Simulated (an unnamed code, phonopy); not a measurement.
# KBr: transverse optical frequency of the expanded crystal from a power law and from a soft-mode law

I want the zone-centre optical frequency of rock-salt KBr at volumes I have not computed. Thermal expansion moves this far-infrared absorption, and a quasi-harmonic calculation needs its frequency at each volume it visits. I have five volumes around equilibrium and ask which of two simple laws carries them better to 1.05 V₀, a row I keep out of both fits.

## Two laws for one force constant

With two atoms in the cell, the optical mode at the zone centre is K moving against Br. Symmetry fixes the pattern, so no other optical mode can mix with it, and $\omega^2$ is one force constant over the reduced mass. The macroscopic field is left out, which makes this the transverse mode. Its Grüneisen parameter is

$$\gamma=-\frac{d\ln\omega}{d\ln V}.$$

My first approximation is that $\gamma$ is constant, reasonable if a few per cent in volume hardly alters the character of the bonding. Integration gives

$$\omega=\omega_0\left(\frac{V}{V_0}\right)^{-\gamma},$$

a straight line of $Y=100\ln(\omega/\omega_0)$ against $X=100\ln(V/V_0)$.

The rival starts from the force constant. Short-range repulsion restores the ions, while the local electric field of the displaced ions pulls them further apart. If the first term falls linearly with volume and the second hardly changes, I get Cochran's form,

$$\omega^2=\omega_0^2\left[1-2\gamma_0\left(\frac{V}{V_0}-1\right)\right],$$

which vanishes at $V/V_0=1+1/(2\gamma_0)$.

The laws part at second order. With $\gamma'=d\gamma/d\ln V$ at V₀,

$$Y\approx-\gamma_0X-\frac{\gamma'}{2}\,\frac{X^2}{100},$$

where the power law has $\gamma'=0$ and the soft-mode law $\gamma'=\gamma_0(1+2\gamma_0)$.

## The data and the straight line

The frequencies are harmonic, for the static lattice, from the unnamed code runs in the LDA processed with phonopy. The starting structure came from the Crystallography Open Database. V₀ is the volume of zero static pressure at this level.

| quantity | symbol | value | unit | origin |
| --- | --- | --- | --- | --- |
| withheld volume over V₀ | $v^*$ | 1.05 | – | setting of the series |
| frequency at V₀ | $\omega_0$ | 129.94 | cm⁻¹ | computed [1] |
| frequency at 0.97 V₀ (first fitted row) | $\omega_a$ | 139.05 | cm⁻¹ | computed [1] |
| frequency at 1.03 V₀ (last fitted row) | $\omega_b$ | 121.26 | cm⁻¹ | computed [1] |

[1] Computed: unnamed-code runs, post-processed by phonopy 4.10.0, DFT LDA, scalar-relativistic, plane waves, PAW.

Fitted rows; u = X less its mean, w = Y less its mean; the sums of the last two columns are S_xx and S_xy (computed: unnamed-code runs, post-processed by phonopy 4.10.0, DFT LDA, scalar-relativistic, plane waves, PAW):

| V/V₀ | ω (cm⁻¹) | P (GPa) | X | Y | u | w | u² | u·w |
| --- | --- | --- | --- | --- | --- | --- | --- | --- |
| 0.97 | 139.05 | 0.67 | −3.046 | 6.776 | −3.0236 | 6.8100 | 9.142 | −20.591 |
| 0.985 | 134.44 | 0.32 | −1.511 | 3.405 | −1.4886 | 3.4390 | 2.216 | −5.119 |
| 1 | 129.94 | 0.00 | 0.000 | 0.000 | 0.0224 | 0.0340 | 0.001 | 0.001 |
| 1.015 | 125.55 | −0.29 | 1.489 | −3.437 | 1.5114 | −3.4030 | 2.284 | −5.143 |
| 1.03 | 121.26 | −0.56 | 2.956 | −6.914 | 2.9784 | −6.8800 | 8.871 | −20.491 |
| sum |  |  | −0.112 | −0.170 |  |  | 22.514 | −51.343 |
| mean |  |  | −0.0224 | −0.0340 |  |  |  |  |

Least squares gives the slope and the intercept:

$$b=\frac{S_{xy}}{S_{xx}}=\frac{-51.343}{22.514}=-2.280$$

$$a=\bar Y-b\bar X=-0.0340-(-2.280)(-0.0224)=-0.0851$$

Hence $\gamma=-b=2.28$. Before extrapolating I look at what the line leaves over.

Residuals of the line, Y less (intercept + slope × X) (arithmetic):

| X | Y | line | residual |
| --- | --- | --- | --- |
| −3.046 | 6.776 | 6.8598 | −0.0838 |
| −1.511 | 3.405 | 3.3600 | 0.0450 |
| 0.000 | 0.000 | −0.0851 | 0.0851 |
| 1.489 | −3.437 | −3.4800 | 0.0430 |
| 2.956 | −6.914 | −6.8248 | −0.0892 |

Squaring the five residuals, adding them, dividing by $5-2=3$ and taking the root gives a scatter $s=0.093$, in per cent of the frequency. The residuals are not random: both ends lie below the line and the three middle rows above it. So $\gamma$ grows with volume.

I can size this roughly. The middle stands about 0.17 above the chord joining the ends, at $|X|\approx3$, so $\gamma'\approx200\times0.17/9\approx4$. The soft-mode law would demand about 13. The mode should therefore fall between the two laws, nearer the power law.

## Out to the withheld volume

For the power law,

$$X^*=100\ln1.05=4.879$$

$$a+bX^*=-0.0851-2.280\times4.879=-11.21$$

$$\omega^*_{\rm pow}=129.94\,e^{-0.1121}=116.16\ \mathrm{cm^{-1}}$$

The formal standard error of this prediction, in per cent of $\omega$, is

$$\sigma_{\rm pred}=s\sqrt{1+\frac1n+\frac{(X^*-\bar X)^2}{S_{xx}}}=0.093\sqrt{1+\frac15+\frac{4.901^2}{22.514}}=0.14.$$

It treats the residuals as independent noise, so it does not cover the curvature just seen.

For the soft-mode law I draw the line in $\omega^2$ through the first and last fitted rows:

$$c=\frac{121.26^2-139.05^2}{1.03-0.97}=\frac{-4631}{0.06}=-77180\ \mathrm{cm^{-2}}$$

$$\omega^*_{\rm soft}=\sqrt{121.26^2-77180\,(1.05-1.03)}=114.72\ \mathrm{cm^{-1}}$$

The same line reaches zero at

$$v_c=1.03+\frac{121.26^2}{77180}=1.22,$$

which corresponds to $\gamma_0\approx2.3$. The two laws thus agree on the Grüneisen parameter at V₀ and differ in how it changes. I read $v_c$ only as a measure of how fast the force constant falls, not as a forecast of an instability.

## The slope under pressure

An experiment usually sets pressure rather than volume. With $B_0=-dP/d\ln V$, the chain rule gives $d\omega/dP=\gamma\omega_0/B_0$. From the pressures on either side of V₀,

$$B_0=-\frac{-0.29-0.32}{\ln(1.015/0.985)}=20.3\ \mathrm{GPa}$$

$$\frac{d\omega}{dP}=\frac{2.28\times129.94}{20.3}=14.6\ \mathrm{cm^{-1}/GPa}$$

The pressures are rounded to 0.01 GPa, which leaves a doubt of up to about 2 % in both results.

| step | symbol | value | unit |
| --- | --- | --- | --- |
| slope, −γ | $-\gamma$ | −2.280 | – |
| intercept | $a$ | −0.0851 | – |
| scatter about the line | $s$ | 0.093 | – |
| Grüneisen parameter of the power law | $\gamma$ | 2.28 | – |
| X at the withheld volume | $X^*$ | 4.879 | – |
| predicted frequency, power law | $\omega^*_{\rm pow}$ | 116.16 | cm⁻¹ |
| standard error of Y at the withheld row, which is the error of ω in per cent | $\sigma_{\rm pred}$ | 0.14 | – |
| slope of ω² in V/V₀ between the first and last fitted rows | $c$ | −77180 | cm⁻² |
| predicted frequency, soft-mode law | $\omega^*_{\rm soft}$ | 114.72 | cm⁻¹ |
| volume over V₀ at which that law would reach zero | $v_c$ | 1.22 | – |
| bulk modulus from the pressures at 0.985 and 1.015 V₀ | $B_0$ | 20.3 | GPa |
| pressure coefficient at V₀ | $d\omega/dP$ | 14.6 | cm⁻¹/GPa |

## Against the withheld row

The reference is the full calculation at 1.05 V₀ at the same LDA level, so this tests the volume laws and not the LDA.

| quantity | this estimate | held against | unit | estimate less reference |
| --- | --- | --- | --- | --- |
| frequency at 1.05 V₀, power law | 116.16 | 115.69 (a) | cm⁻¹ | +0.47 (+0.4 %) |
| the same, soft-mode law | 114.72 | 115.69 (a) | cm⁻¹ | −0.97 (−0.8 %) |

(a) Full calculation of the withheld volume, by unnamed-code runs, post-processed by phonopy 4.10.0, DFT LDA, scalar-relativistic, plane waves, PAW.

The power law predicts the withheld volume better: it is 0.4 % high, while the soft-mode law is 0.8 % low.

The power law's miss is nearly three times its formal standard error, and the curvature in the fitted rows accounts for it. With $\gamma'\approx4$ and $X\approx5$, the quadratic term lowers $Y$ by about 0.5. The fitted intercept already supplies about 0.1 of that, leaving an overshoot of about 0.4 %, as found.

The soft-mode law errs the other way because $\omega^2$ is not linear in volume. Its chord also passes above the computed $\omega^2$ at V₀, so the fall of the force constant slows as the crystal expands. I would put this down to the short-range repulsion, which dies off roughly exponentially with distance and so flattens on expansion; that is an argument from the form of the forces, as I have not separated the two terms.

For KBr I would trust the power law within the fitted range, where it reproduces the frequencies to about 0.1 % even though $\gamma$ itself drifts. Beyond it the error grows roughly as the square of the distance in $\ln V$.

## What I would run next

Keeping the quadratic term in the fit needs no new runs and lowers the power-law prediction towards the computed value.

The better calculation is the same series with a functional that binds less strongly, such as PBEsol, at its own equilibrium volume. The LDA makes cells too small, for alkali halides by roughly 5 to 10 % in volume, so the real crystal lies on the expanded side, where I have been extrapolating. I expect V₀ to rise and $\omega_0$ and $B_0$ to fall. Since $B_0$ should fall faster than $\omega_0$ while $\gamma$ rises, the pressure coefficient should go up.

Measured cost of this study's runs, whether or not they are used above (unnamed code, LDA, KBr, 2 atoms, cutoff 420 eV), all on 4 threads of Intel Xeon Platinum 8375C at 2.90GHz (Ice Lake), shared host:

| run | k-mesh | q-mesh | runs | wall time |
| --- | --- | --- | --- | --- |
| cell relaxation | 6×6×6 | – | 2 | 1 to 1.9 s each |
| cell relaxation | 8×8×8 | – | 1 | 1.7 s |
| DFPT phonons | 8×8×8 | 4×4×4 | 6 | 55 to 96 s each |
| SCF | 8×8×8 | – | 5 | 0.43 to 0.53 s each |
